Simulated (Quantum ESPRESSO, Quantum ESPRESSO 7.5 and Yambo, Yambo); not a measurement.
# Beyond one shot: Cu2O (Cuprite)

Aim: iterate the self-energy on Cu2O (Cuprite) and follow the gap from cycle to cycle.

Method: LDA and many-body steps on it, plane waves, in Quantum ESPRESSO 7.5 and Yambo 5.3.0.

The database entry behind the starting cell differs from later determinations by our own check (0.1 to 0.3 % short, probably kX units), so it need not match the best structure at ambient conditions.

In doubt: a PseudoDojo file used here is known to give poor structures and forces, which bears on pressures, cells, forces and phonons.

### 1. The starting structure

The structure is cubic, space group Pn-3m (No. 224). Conventional cell: a = 4.260 Å, b = 4.260 Å, c = 4.260 Å, α = 90.00°, β = 90.00°, γ = 90.00°. Nearest to Cu lie 2 O at 1.84 Å. Nearest to O lie 4 Cu at 1.84 Å. Farther neighbours and most contacts between anions are not listed.

The cell and positions come from the Crystallography Open Database and are kept as given unless a step says otherwise.

### 2. Empty states on the mesh, 4×4×4 mesh, 125 bands

This step: Quantum ESPRESSO 7.5; DFT, LDA, plane waves, norm-conserving pseudopotentials.

The sums over transitions need many empty states on a uniform mesh; this step solves for them.

The input, pw.in:

```
&control
  calculation = 'nscf'
  prefix = 'x'
  outdir = 'o'
  pseudo_dir = 'pseudo'
/
&system
  ibrav = 0
  nat = 6
  ntyp = 2
  ecutwfc = 76.0
  nbnd = 125
  force_symmorphic = .true.
/
&electrons
  conv_thr = 1e-9
  electron_maxstep = 80
  diago_full_acc = .true.
  diago_thr_init = 5e-6
/
ATOMIC_SPECIES
  Cu 63.546 Cu.upf
  O 15.999 O.upf
CELL_PARAMETERS angstrom
  4.2600000000 0.0000000000 0.0000000000
  0.0000000000 4.2600000000 0.0000000000
  0.0000000000 0.0000000000 4.2600000000
ATOMIC_POSITIONS crystal
  Cu 0.2500000000 0.2500000000 0.2500000000
  Cu 0.2500000000 0.7500000000 0.7500000000
  Cu 0.7500000000 0.7500000000 0.2500000000
  Cu 0.7500000000 0.2500000000 0.7500000000
  O 0.0000000000 0.0000000000 0.0000000000
  O 0.5000000000 0.5000000000 0.5000000000
K_POINTS automatic
  4 4 4 0 0 0
```

Launch:

```sh
$ OMP_NUM_THREADS=1 mpirun -n 4 pw.x -nk 4 -in pw.in > pw.out
```

Output:

```text
Program PWSCF v.7.5 starts

     This program is part of the open-source Quantum ESPRESSO suite
     for quantum simulation of materials; please cite
         "P. Giannozzi et al., J. Phys.:Condens. Matter 21 395502 (2009);
         "P. Giannozzi et al., J. Phys.:Condens. Matter 29 465901 (2017);
         "P. Giannozzi et al., J. Chem. Phys. 152 154105 (2020);
     in publications or presentations arising from this work. More details at

     Atomic positions and unit cell read from directory:
     o/x.save/

     Message from routine setup:
[...]
38.2957  38.2957  38.3545  38.3545  38.6197  38.6197  41.9026  41.9026
     [... 4 further rows ...]
    59.6124  59.6124  60.7822  60.7822  61.6995  61.6995  61.8594  61.8594
    62.9676  62.9676  63.1961  63.1961  63.7948

          k = 0.0000 0.2500 0.2500 (  5866 PWs)   bands (ev):

     [... further k-points ...]

     highest occupied, lowest unoccupied level (ev):    10.9200   11.4279

     XML data file, pseudopotentials, collected wavefunctions

=------------------------------------------------------------------------------=
   JOB DONE.
=------------------------------------------------------------------------------=
```

Run time: 16 s. Hardware: 4 MPI ranks of Arm Neoverse V1, shared host; peak memory 0.47 GiB.

This step gave:

```yaml
gap: 0.5079 eV
k_of_the_valence_top: 0, 0, 0
k_of_the_conduction_bottom: 0, 0, 0
least_direct_gap: 0.5079 eV
k_points_computed: 10
lowest_point_of_the_top_converged_band_above_the_valence_top: 52.5594 eV
```

On this mesh the gap is 0.508 eV.

The density comes from a self-consistent run that is not shown.

### 3. Conversion and set-up

This step: Yambo 5.3.0; conversion and set-up on LDA, plane waves, norm-conserving pseudopotentials.

The states are converted to the many-body program's format and the q mesh is built.

Launch:

```sh
$ (cd o/x.save; p2y > p2y.log; mv SAVE ../..); yambo > setup.log
```

Output:

```text
 Yambo, version 5.3.0

 [02] CORE Variables Setup
 =========================

  [02.01] Unit cells
  ==================

  Cell kind             :  CUB
  Atoms in the cell     :  Cu  O
  number of Cu atoms    :   4
  number of O  atoms    :  2

  List of atomic masses
  Mass of Cu    :  63.54600
  Mass of O     :  15.99900

  List of atomic coordinates    : [cc]
  Cu1       :  2.012558  2.012558  2.012558  order 1
  Cu2       :  2.012558  6.037675  6.037675  order 2
  Cu3       :  6.037675  6.037675  2.012558  order 3
  Cu4       :  6.037675  2.012558  6.037675  order 4
[...]
IBZ Q-points                                      :  10
 BZ  Q-points                                      :   64

 K/Q-points units:
 rlu = crystal or reduced units; cc = cartesian coordinates; iku = interal k-units

 Q [ 1]         [rlu]:  0.000000  0.000000  0.000000
 Q [ 2]         [rlu]:  0.000000  0.000000  0.250000
 Q [ 3]         [rlu]:  0.000000  0.000000 -0.500000
[...]
Q [ 8]         [rlu]:  0.250000  0.250000 -0.500000
 Q [ 9]         [rlu]:  0.250000 -0.500000 -0.500000
 Q [10]         [rlu]: -0.500000 -0.500000 -0.500000

  [03.01] X indexes
  =================

   [03.01.01] Sigma indexes
   ========================

 [06] Game Over & Game summary
```

### 4. G0W0

Now the one-shot GW correction: screening in the RPA, then the self-energy of the levels asked for.

This step: G0W0 on LDA, plane waves, norm-conserving pseudopotentials.

The input, gw1.in:

```
HF_and_locXC
gw0
dyson
ppa
em1d
rim_cut
RandQpts= 1000000
RandGvec= 1 RL
EXXRLvcs= 76 Ry
VXCRLvcs= 304 Ry
Chimod= "HARTREE"
% BndsRnXp
 1 | 125 |
%
NGsBlkXp= 7 Ry
% LongDrXp
 1 | 1 | 1 |
%
% GbndRnge
 1 | 125 |
%
DysSolver= "n"
ExtendOut
PPAPntXp= 27.21138 eV
% QPkrange
 1 | 10 | 35 | 52 |
%
```

Launch:

```sh
$ OMP_NUM_THREADS=1 mpirun -n 4 yambo -F gw1.in -J gw1 -C gw1 > gw1.log
```

Output:

```text
 Yambo, version 5.3.0

 [02] CORE Variables Setup
 =========================

  [... cell, symmetries and grids as in the set-up ...]

  [02.05] Energies & Occupations
  ==============================

  [X] === General ===
  [X] Electronic Temperature                        :  0.000000  0.000000 [eV K]
  [X] Bosonic    Temperature                        :  0.000000  0.000000 [eV K]
  [X] Finite Temperature mode                       : no
  [X] El. density                                   :  0.11383E+25 [cm-3]
  [X] Fermi Level                                   :  10.91997 [eV]

  [X] === Gaps and Widths ===
  [X] Conduction Band Min                           :  0.507930 [eV]
  [X] Valence Band Max                              :  0.000000 [eV]
  [X] Filled Bands                                  :   44
  [X] Empty Bands                                   :   45  125
  [X] Direct Gap                                    :  0.507930 [eV]
  [X] Direct Gap localized at k                     :  1
  [X] Indirect Gap                                  :  0.507930 [eV]
  [X] Indirect Gap between kpts                     :  1  1
  [X] Last valence band width                       :  0.668997 [eV]
  [X] 1st conduction band width                     :  1.887454 [eV]

 [03] Transferred momenta grid and indexing
 ==========================================

 IBZ Q-points                                      :  10
 BZ  Q-points                                      :   64

 K/Q-points units:
 rlu = crystal or reduced units; cc = cartesian coordinates; iku = interal k-units

 Q [ 1]         [rlu]:  0.000000  0.000000  0.000000
 Q [ 2]         [rlu]:  0.000000  0.000000  0.250000
 Q [ 3]         [rlu]:  0.000000  0.000000 -0.500000
 Q [ 4]         [rlu]:  0.000000  0.250000  0.250000
 Q [ 5]         [rlu]:  0.000000  0.250000 -0.500000
 Q [ 6]         [rlu]:  0.000000 -0.500000 -0.500000
 Q [ 7]         [rlu]:  0.250000  0.250000  0.250000
 Q [ 8]         [rlu]:  0.250000  0.250000 -0.500000
 Q [ 9]         [rlu]:  0.250000 -0.500000 -0.500000
 Q [10]         [rlu]: -0.500000 -0.500000 -0.500000

 [04] Coloumb potential Random Integration (RIM)
 ===============================================

  [04.01] RIM initialization
  ==========================

  * Diagonal components only detected *

  8 x (sBL volume)        :  0.059433 [a.u.]
  sBZ random points       :  1000000
  Points outside the sBZ  :   7992674
  RL volume               :  0.475460 [a.u.]
  Integrated volume       :  0.475896 [a.u.]

  [04.02] RIM integrals
  =====================

  Gamma point sphere radius             :  0.070788 [a.u.]
  Points outside the sphere             :   799758
  [Int_sBZ(q=0) 1/q^2]*(Vol_sBZ)^(-1/3) =:  7.677921
                                 should be <:  7.795600

  Summary of Coulomb integrals for non-metallic bands |Q|[au] RIM/Bare

  Q [1] 0.100000E-4 0.984904 * Q [2] 0.195124 1.050352
  Q [4] 0.275947 1.049366 * Q [7] 0.337965 1.034451
  Q [3] 0.390249 1.019613 * Q [5] 0.436311 1.017741
  Q [8] 0.477955 1.015471 * Q [6] 0.551895 1.012059
  Q [9] 0.585373 1.010860 * Q [10] 0.675930 1.008585

 [05] Dipoles
 ============

  [05.01] Setup: observables and procedures
  =========================================

  [WARNING] [x,Vnl] slows the Dipoles computation. To neglect it rename the ns.kb_pp file

 [06] Dynamic Dielectric Matrix (PPA)
 ====================================

 [WR./gw1//ndb.pp]---------------------------------------------------------------
  Brillouin Zone Q/K grids (IBZ/BZ)                :   10   64   10   64
  RL vectors                                       :   7153 [WF]
  Coulomb cutoff potential                         : none
  Electronic Temperature                           :  0.000000 [K]
  Bosonic    Temperature                           :  0.000000 [K]
  PPA    diel. fun.  energies                      : Slater exchange(X)+Perdew & Wang(C)
  wavefunctions                                    : Slater exchange(X)+Perdew & Wang(C)
  Global Gauge                                     : length
  X matrix size                                    :  179
  X band range                                     :    1  125
  X e/h energy range                               : -1.000000 -1.000000 [eV]
  X Time ordering                                  : R
  X Hxc Kernel                                     : HARTREE
  X Drude frequency                                :  0.000000  0.000000
  X poles                                          :  100.0000 [o/o]
  RL vectors in the sum                            :   7153
  [r,Vnl] included                                 : yes
  Field direction                                  :  0.577350E-5  0.577350E-5  0.577350E-5
  BZ energy Double Grid                            : no
  BZ energy DbGd points                            : 0
  BZ Q point size factor                           : -1.000000
  X Optical Averaged directions                    : none

 [07] Local Exchange-Correlation + Non-Local Fock
 ================================================

 [VXC] Plane waves :   46753
 [EXS] Plane waves :   5887

 QP @ state[ 1 ] K range:   1  10
 QP @ state[ 1 ] b range:   35   52

 [xc] Functional : Slater exchange(X)+Perdew & Wang(C)
 [xc] LIBXC used to calculate xc functional
  PP Number of Atomic Species                      :  2
  NLCC RL compoments                               :   46753
  PP Number of Atomic Species                      :  2
  NLCC RL compoments                               :   46753

 [xc] E_xc :  -76.19105 [Ha]
      E_xc :  -152.3821 [Ry]

  Local XC kind (lXC) : Slater exchange(X)+Perdew & Wang(C)
  Non-Local XC kind (nlXC) : Hartree-Fock

  Corrections @ K [1] :  [eV]
 <35|nlXC|35> = -39.92177 -0.30170E-17 <35|lXC|35> = -31.20513  0.37763E-15
 <36|nlXC|36> = -40.98186  0.14529E-17 <36|lXC|36> = -31.75836  0.18882E-15
 <37|nlXC|37> = -40.98187 -0.16869E-17 <37|lXC|37> = -31.75835  0.000000
 <38|nlXC|38> = -40.98192 -0.12833E-16 <38|lXC|38> = -31.75837  0.37763E-15
 <39|nlXC|39> = -40.55246  0.20027E-17 <39|lXC|39> = -31.87947 -0.18882E-15
 <40|nlXC|40> = -40.55243 -0.33831E-17 <40|lXC|40> = -31.87946  0.37763E-15
[...]
Corrections @ K [2] :  [eV]
[...]
Corrections @ K [3] :  [eV]
[...]
Corrections @ K [4] :  [eV]
[...]
Corrections @ K [5] :  [eV]
[...]
[... 4 further k-points ...]
  Corrections @ K [10] :  [eV]
[...]
<50|nlXC|50> = -15.43154 -0.70143E-19 <50|lXC|50> = -20.84895  0.94408E-16
 <51|nlXC|51> = -5.348813  0.18067E-18 <51|lXC|51> = -11.08311  0.000000
 <52|nlXC|52> = -8.288805 -0.39819E-18 <52|lXC|52> = -15.49568  0.70806E-16

  [07.01] Hartree-Fock occupations report
  =======================================

  [Hartree-Fock] === General ===
  [Hartree-Fock] Electronic Temperature             :  0.000000  0.000000 [eV K]
  [Hartree-Fock] Bosonic    Temperature             :  0.000000  0.000000 [eV K]
  [Hartree-Fock] Finite Temperature mode            : no
  [Hartree-Fock] El. density                        :  0.11383E+25 [cm-3]
  [Hartree-Fock] Fermi Level                        :  10.91997 [eV]

  [Hartree-Fock] === Gaps and Widths ===
  [Hartree-Fock] Conduction Band Min                :  2.893948 [eV]
  [Hartree-Fock] Valence Band Max                   : -5.896970 [eV]
  [Hartree-Fock] Filled Bands                       :   44
  [Hartree-Fock] Empty Bands                        :   45  125
  [Hartree-Fock] Direct Gap                         :  8.790919 [eV]
  [Hartree-Fock] Direct Gap localized at k          :  1
  [Hartree-Fock] Indirect Gap                       :  8.790919 [eV]
  [Hartree-Fock] Indirect Gap between kpts          :  1  1
  [Hartree-Fock] Last valence band width            :  1.330171 [eV]
  [Hartree-Fock] 1st conduction band width          :  3.690982 [eV]

 [08] Dyson equation: Newton solver
 ==================================

  [08.01] G0W0 (W PPA)
  ====================

  [  GW  ] Bands range     :    1  125
  [GW/PPA] G damping       :  0.100000 [eV]

  QP @ state[ 1 ] K range:   1  10
  QP @ state[ 1 ] b range:   35   52

   Sc/G bands                                       :    1  125
   Sc/G damping                                     :  0.100000 ev
   Sc bands terminator                              : no
   Sx RL components                                 :   5887

   QP @ state[ 1 ] K range                          :   1  10
   QP @ state[ 1 ] b range                          :   35   52
   GF energies kind                                 : Slater exchange(X)+Perdew & Wang(C)
   GF WF`s kind                                     : Slater exchange(X)+Perdew & Wang(C)
   Xs energies kind                                 : Slater exchange(X)+Perdew & Wang(C)
   Xs WF`s kind                                     : Slater exchange(X)+Perdew & Wang(C)

 [11] Game Over & Game summary
```

This step gave:

```
G0W0 gap on the mesh                         : 1.332 eV
starting gap on the mesh                     : 0.5079 eV
k of the valence top                         : 0, 0, 0
k of the conduction bottom                   : 0, 0, 0
least direct G0W0 gap on the computed points : 1.332 eV
Z at the valence top                         : 0.7336
Z at the conduction bottom                   : 0.7433
```

The gap on the mesh goes from 0.51 eV to 1.33 eV, a correction of +0.82 eV.

### 5. evGW0, cycle 1

This step: evGW0 on LDA, plane waves, norm-conserving pseudopotentials.

gw2.in, as its differences from gw1.in of step 4:

```diff
@@ -27 +27,2 @@
 %
+GfnQPdb= "E < ./gw1/ndb.QP"
```

Launch:

```sh
$ OMP_NUM_THREADS=1 mpirun -n 4 yambo -F gw2.in -J gw2,gw1_W -C gw2 > gw2.log
```

Output:

```text
 Yambo, version 5.3.0

 [02] CORE Variables Setup
 =========================

  [... cell, symmetries and grids as in the set-up ...]

  [02.05] Energies & Occupations
  ==============================

  [X] === General ===
  [X] Electronic Temperature                        :  0.000000  0.000000 [eV K]
  [X] Bosonic    Temperature                        :  0.000000  0.000000 [eV K]
  [X] Finite Temperature mode                       : no
  [X] El. density                                   :  0.11383E+25 [cm-3]
  [X] Fermi Level                                   :  10.91997 [eV]

  [X] === Gaps and Widths ===
  [X] Conduction Band Min                           :  0.507930 [eV]
  [X] Valence Band Max                              :  0.000000 [eV]
  [X] Filled Bands                                  :   44
  [X] Empty Bands                                   :   45  125
  [X] Direct Gap                                    :  0.507930 [eV]
  [X] Direct Gap localized at k                     :  1
  [X] Indirect Gap                                  :  0.507930 [eV]
  [X] Indirect Gap between kpts                     :  1  1
  [X] Last valence band width                       :  0.668997 [eV]
  [X] 1st conduction band width                     :  1.887454 [eV]

 [03] Transferred momenta grid and indexing
 ==========================================

 IBZ Q-points                                      :  10
 BZ  Q-points                                      :   64

 K/Q-points units:
 rlu = crystal or reduced units; cc = cartesian coordinates; iku = interal k-units

 Q [ 1]         [rlu]:  0.000000  0.000000  0.000000
 Q [ 2]         [rlu]:  0.000000  0.000000  0.250000
 Q [ 3]         [rlu]:  0.000000  0.000000 -0.500000
[...]
[G+QP] Direct Gap                                 :  1.331964 [eV]
  [G+QP] Direct Gap localized at k                  :  1
  [G+QP] Indirect Gap                               :  1.331964 [eV]
  [G+QP] Indirect Gap between kpts                  :  1  1
  [G+QP] Last valence band width                    :  0.706706 [eV]
  [G+QP] 1st conduction band width                  :  1.766406 [eV]

  [coarse-grid] Minimum Bare Gap        [ev]:  0.507930
  [coarse-grid] Minimum Gap Correction  [ev]:  0.824034

  Eqp @ K [ 1]
  -127.3723 -127.3702 -127.3702 -127.3702  -79.3209  -79.3048  -79.3048  -79.3048
  -78.99336 -78.99336 -78.98351 -78.98351 -78.98351 -78.98214 -78.98214 -78.98214
  -22.75601 -21.83944  -8.41600  -8.41600  -8.41600  -5.59730  -5.57971  -5.57971
[...]
Eqp @ K [ 2]
[...]
Eqp @ K [ 3]
[...]
Eqp @ K [ 8]
[...]
Eqp @ K [ 9]
[...]
[... 9 further rows ...]
   25.28313  25.28313  28.80155  31.90016  31.90016  31.90016  32.31334  32.31334
   32.80310  32.80310  32.80310  34.05352  34.61034  34.61034  34.70018  34.70018

 [07] Dipoles
 ============

  [07.01] Setup: observables and procedures
  =========================================

 [08] Dynamic Dielectric Matrix (PPA)
 ====================================

   Sc/G bands                                       :    1  125
   Sc/G damping                                     :  0.100000 ev
   Sc bands terminator                              : no
   Sx RL components                                 :   5887

   QP @ state[ 1 ] K range                          :   1  10
   QP @ state[ 1 ] b range                          :   35   52
   GF energies kind                                 : Slater exchange(X)+Perdew & Wang(C)+ E < ./gw1/ndb.QP + @E Fit
   GF WF`s kind                                     : Slater exchange(X)+Perdew & Wang(C)
   Xs energies kind                                 : Slater exchange(X)+Perdew & Wang(C)
   Xs WF`s kind                                     : Slater exchange(X)+Perdew & Wang(C)

 [13] Game Over & Game summary
```

Numbers from this step:

```yaml
quasiparticle_gap_on_the_mesh: 1.440 eV
gap_of_the_density_functional_on_the_mesh: 0.5079 eV
k_of_the_valence_top: 0, 0, 0
k_of_the_conduction_bottom: 0, 0, 0
least_direct_quasiparticle_gap_on_the_computed_points: 1.440 eV
z_at_the_valence_top: 0.7377
z_at_the_conduction_bottom: 0.7536
```

Against G0W0 in Yambo (4×4×4 mesh, 125 bands, screening to 95.2 eV, Godby-Needs plasmon pole), the gap moves by +0.108 eV.

The program's own table gives 1.643 eV, which is too large where the input levels are shifted: this version takes Σc at the unshifted level E₀, yet steps from the shifted one. The value above is the Newton step from E₀, E₀ + Z(Σc + Σx − Vxc), rebuilt from the printed columns.

[end of part 1 of 2]

[Paths, hosts, dates, memory and timing lines, banners, echoed tables and standing remarks are left out of the program output.]

[Logs are printed without paths, hosts, clocks, repeated set-up lines and the standing remarks that a program may print on its own settings, such as how far it seeks lower states.]

[Runs of the session that timed out or met a known fault of the program may be left out.]

[Hosts, paths, dates, database ids (printed as entryN), source tags and the programs' standing remarks are cut or masked in the printed files.]
